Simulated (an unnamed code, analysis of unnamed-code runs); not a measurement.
## V_O (F centre) (0) in a 216-atom cell of MgO (Fm-3m)

How does the lattice of MgO (Fm-3m) respond to V_O (F centre) at charge 0, and which states lie at the filling edge? The model is a cell of 216 host atoms with 1 O taken out.

Main program and level: unnamed code; plane-wave PAW DFT, PBEsol; relaxation and single points of a defect supercell.

## Step 1: Set-up

The cell holds 215 atoms: 108 Mg and 107 O. Cell: a = 12.643 Å, b = 12.643 Å, c = 12.643 Å, α = 90.0°, β = 90.0°, γ = 90.0°. It derives from MgO (space group Fm-3m). Nearest the centre at fractional (0.500, 0.500, 0.500): Mg115 at 2.11 Å, Mg130 at 2.11 Å, Mg177 at 2.11 Å, Mg106 at 2.11 Å, Mg108 at 2.11 Å, Mg107 at 2.11 Å, O142 at 2.98 Å, O189 at 2.98 Å.

The host's dielectric constants go in as inputs: 3.25 for the electrons alone, 10.37 with the ions, computed on the host (DFPT, PBEsol).

The cell's shortest repeat is 12.6 Å.

## Step 2: Relaxation, PBEsol

Each atom starts 0.05 Å or so off its site in a random direction: a symmetric start keeps its symmetry, and would miss off-centre moves and Jahn–Teller distortions. Forces are taken at the zone centre alone.

File q0.relax_smeared/input.yaml:

```yaml
crystal:
  lattice:
    - [4.2144038, 0.0, 0.0]
    - [0.0, 4.2144038, 0.0]
    - [0.0, 0.0, 4.2144038]
  atoms:
    - { symbol: Mg, position: [0.0, 0.0, 0.0] }
    - { symbol: Mg, position: [0.0, 0.5, 0.5] }
    - { symbol: Mg, position: [0.5, 0.0, 0.5] }
    - { symbol: Mg, position: [0.5, 0.5, 0.0] }
    - { symbol: O, position: [0.0, 0.0, 0.5] }
    - { symbol: O, position: [0.0, 0.5, 0.0] }
    - { symbol: O, position: [0.5, 0.0, 0.0] }
    - { symbol: O, position: [0.5, 0.5, 0.5] }
  supercell: [3, 3, 3]
  defects: [{ vacancy: 111 }]
basis:
  ecutwfc: 420
  xc_grid: 2
hamiltonian:
  xc: pbesol
kpoints:
  mp_grid: { grid: [1, 1, 1] }
scf:
  occupations: { method: fermi_dirac, width: 0.01 }
  max_iter: 60
output:
  forces: true
  charged_corrections: { epsilon: 3.25, static_epsilon: 10.37 }
relax:
  f_tol: 0.01
  max_steps: 80
  random_displacement: { amplitude: 0.05, seed: 8 }
checkpoint:
  write: "../q0.relax_smeared.run"
  compress: false
  write_wavefunctions: true
  write_every: 100000
```

Run with:

```console
> dft run input.yaml --threads 12 --pin off --max-ram 56524MiB --backend cuda --events-out ev --progress --plain --runs-dir out
```

Numbers of over 12 decimals in the logs are rounded to 6 here.

What it wrote:

```text
Engine: dft, aarch64-unknown-linux-gnu
[...]
Pseudopotential: Mg, paw, valence charge 10, recommended cutoff 420 eV (normal), Mg.paw
Pseudopotential: O, paw, valence charge 6, recommended cutoff 420 eV (normal), O.paw
Functional definition: PBEsol
[...]
Crystal: 215 atoms, lattice volume = 2021.027 Å³
Basis set: ecut = 420 eV, 39607 PW (Γ), exchange–correlation on 180×180×180 points (8 copies of the dense FFT grid, shifted against one another)
Bands: 1076, of which v1, the nominal top of the filled ones, is band 861 counted from 1 (860 counted from 0)
[...]
k-points: 1
[...]
Functional: x = pbesol(κ = 0.804, μ = 0.123457), c = pbesol(β = 0.046)
[...]
SCF 1 converged in 7 iterations: F = -266825.989262 eV  dr2 = 1.61e-6
[...]
relax step   1: F+E_penalty+E_count = -266825.98926196 eV  Δ(F+E_penalty+E_count) = +0.000e0 eV  max|allowed force component| = 9.352e-1 eV/Å  Δτ_max = 0.0000 Å  (7 SCF iters, dr2 threshold 2.50e-6 eV [...]
[...]
preconditioner: auto → Resta (q_TF=auto, 2.656 Å⁻¹)  ε∞=3.4  [insulator: Δε(μ)=2.120 eV  Ē_g=15.696 eV  σ=0.010 eV  W_gap=1.00  n_scr=618 (ndim 8)  ℏωp=24.2 eV  f_vac=0.000  D(μ)=0.00/eV (n_scr^D=0)   [...]
[...]
SCF iter   6: F=-266827.953565 eV  HF=-266827.953565 eV  |F-HF|=3.43e-7  |Δ(HF+E_count)|=   1.06e-6  Δρ=3.50e-6  dr2=4.53e-7  ethr=2.34e-10  ⟨swp⟩=1.0  Hψ=2809  notcnv=0
[...]
SCF iter   1: F=—  HF=-266829.223906 eV  |F-HF|=—  |Δ(HF+E_count)|=         —  Δρ=5.97e-3  dr2=5.81e-1  ethr=1.76e-4  ⟨swp⟩=7.0  Hψ=3110  notcnv=0  defer=45
[...]
SCF 5 converged in 6 iterations: F = -266829.018993 eV  dr2 = 1.43e-9
[...]
relax step   5: F+E_penalty+E_count = -266829.01899257 eV  Δ(F+E_penalty+E_count) = -3.127e-4 eV  max|allowed force component| = 3.330e-3 eV/Å  Δτ_max = 0.0017 Å  (6 SCF iters, accepted)
[...]
SCF converged after 6 iterations
[...]
```

Wall time 9.3 s (1 × NVIDIA GB200 with 12 threads of Arm Neoverse V2, shared host); peak memory 2.6 GiB.

The steps of the relaxation:

| step | energy less that of the first step (eV) | largest force component (eV/Å) |
| --- | --- | --- |
| 1 | 0.0000 | 0.9352 |
| 2 | -1.9643 | 0.5563 |
| 3 | -3.0294 | 0.0109 |
| 4 | -3.0294 | 0.0109 |
| 5 | -3.0297 | 0.0033 |

The atoms that moved most (Å, from the sites as typed, ahead of the random displacement, the mean shift of all atoms taken out):

| atom | dx | dy | dz | length |
| --- | --- | --- | --- | --- |
| Mg107 | 0.000 | -0.019 | 0.000 | 0.019 |
| Mg106 | -0.019 | 0.000 | 0.000 | 0.019 |
| Mg177 | 0.019 | 0.000 | 0.000 | 0.019 |
| Mg130 | 0.000 | 0.019 | 0.000 | 0.019 |
| Mg108 | 0.000 | 0.000 | -0.019 | 0.019 |
| Mg115 | 0.000 | 0.000 | 0.019 | 0.019 |
| O111 | 0.000 | -0.006 | -0.006 | 0.009 |
| O132 | -0.006 | 0.006 | 0.000 | 0.009 |

The largest force component ends at 0.0033 eV/Å, within the tolerance of 0.01 eV/Å. The energy fell by 3.03 eV, counted from the randomly displaced start.

Neighbours of the ideal centre at the end:

| atom | distance (Å) |
| --- | --- |
| Mg177 | 2.122 |
| Mg108 | 2.124 |
| Mg130 | 2.125 |
| Mg107 | 2.127 |
| Mg115 | 2.128 |
| Mg106 | 2.130 |
| O181 | 2.985 |
| O204 | 2.986 |
| O180 | 2.987 |
| O134 | 2.987 |
| O189 | 2.988 |
| O111 | 2.988 |
| O142 | 2.990 |
| O110 | 2.990 |
| O118 | 2.991 |
| O132 | 2.991 |

## Step 3: Single point

This run also reports how far each state near the gap is spread.

File q0.point/input.yaml:

```yaml
crystal:
  checkpoint: "../q0.relax_smeared.run"
  host: checkpoint
basis:
  ecutwfc: 420
  xc_grid: 2
hamiltonian:
  xc: pbesol
kpoints:
  mp_grid: { grid: [1, 1, 1] }
scf:
  occupations: { method: fermi_dirac, width: 0.01 }
  max_iter: 60
output:
  forces: true
  eigenvalues: true
  charged_corrections:
    epsilon: 3.25
    static_epsilon: 10.37
    defect_position: [0.5, 0.5, 0.5]
  eigenstates: { localisation: true }
  populations: true
  band_densities: [{ bands: [v1, v1] }, { bands: [c1, c1] }]
  write_density: true
  write_potential: true
  volumetric_format: npy
checkpoint:
  read: "../q0.relax_smeared.run"
  write: "../q0.point.run"
  compress: false
  write_wavefunctions: false
  write_every: 100000
```

What it wrote:

```text
Warning: the atoms were moved onto the symmetric positions of the space group found under crystal.symmetry.tolerance 1.0e-5 (fractional; no operation is sought that the atoms, as they stand in a round [...]
Warning: checkpoint.read: the run can stay near the saved state's solution: 146 site(s) moved relative to the saved geometry (max |Δs| = 6.535e-6 fractional); the SCF starts from the saved state under [...]
[...]
SCF 1 converged in 6 iterations: F = -266829.018993 eV  dr2 = 7.14e-9
[...]
SCF converged after 6 iterations
[...]
spilling = 0.009723 (of n_electrons = 1722.000000)
--- Band densities, each state counted as filled ---
[...]
```

It took 5.3 s on 1 × NVIDIA GB200 with 12 threads; peak memory 1.9 GiB.

States next to the filling edge at the first k-point, on the run's own zero (eigenstates.tsv). The participation number counts the atoms that a state is spread over, of 215; bands count from 0.

| spin | band | energy (eV) | occupation | participation | largest share on | share |
| --- | --- | --- | --- | --- | --- | --- |
| both | 855 | 7.636 | 2.00 | 81.7 | O79 | 0.04 |
| both | 856 | 7.636 | 2.00 | 81.8 | O13 | 0.03 |
| both | 857 | 7.941 | 2.00 | 117.3 | O30 | 0.01 |
| both | 858 | 7.941 | 2.00 | 117.3 | O13 | 0.01 |
| both | 859 | 7.941 | 2.00 | 117.3 | O79 | 0.01 |
| both | 860 | 10.466 | 2.00 | 13.4 | Mg106 | 0.11 |
| both | 861 | 12.722 | 0.00 | 212.2 | Mg106 | 0.01 |
| both | 862 | 14.188 | 0.00 | 47.2 | Mg107 | 0.08 |
| both | 863 | 14.188 | 0.00 | 52.1 | Mg106 | 0.05 |
| both | 864 | 14.188 | 0.00 | 52.6 | Mg108 | 0.05 |
| both | 865 | 14.491 | 0.00 | 134.6 | Mg83 | 0.02 |

Under PBEsol at the zone centre alone, the highest filled state is spread over 13 of 215 atoms, and the lowest empty one, 2.26 eV above it, is spread over 212 of 215 atoms.

From the caveats of place-levels on the PBEsol run of this state at the zone centre alone, each cut to its opening words:

- charge 0: its only k-point is the zone centre, where a defect's energies can be off by tenths of an eV or more

## Step 4: Results

- charge: 0
- total moment: none, the run has no spin polarisation
- energy gained in the first finished relaxation of this state as set up: 3.03 eV, from the randomly displaced start
- largest displacement from the ideal sites: 0.02 Å
- atoms nearest to the centre: Mg 2.12, Mg 2.12, Mg 2.13, Mg 2.13, Mg 2.13, Mg 2.13 Å
- highest filled state at the first k-point: spread over 13 of 215 atoms
- lowest empty state at the first k-point: 2.26 eV above it, spread over 212 of 215 atoms

In words: At charge 0 the cell relaxes by 3.03 eV from its start (a figure that depends in part on that start) in its first finished relaxation; after the last one (PBEsol) atoms stand up to 0.02 Å from the ideal sites; at the first k-point the highest filled state is spread over 13 of 215 atoms and the lowest empty one lies 2.26 eV above it. place-levels (PBEsol) holds charge 0 at 0 μB, and puts (+1/0) at 2.58 eV above the valence top, with a gap of 4.62 eV. The energy fell by 3.030 eV from the randomly displaced start; against the sites as typed, Mg107 ends farthest off, by 0.02 Å, once the mean shift is taken out. Keep in mind: PBEsol makes the gap too small and tends to spread out bound carriers.

[Logs are printed without paths, hosts, clocks, repeated set-up lines and the standing remarks that a program may print on its own settings, such as how far it seeks lower states.]

[Hosts, paths, dates, database ids (printed as entryN), source tags and the programs' standing remarks are cut or masked in the printed files.]

[A defect's name tells the site on which it was built; relaxed atoms can leave that site.]

[For some hosts the program warned that the k-mesh of the response run may be too coarse for force constants and the static dielectric constant; such warnings are not shown here.]
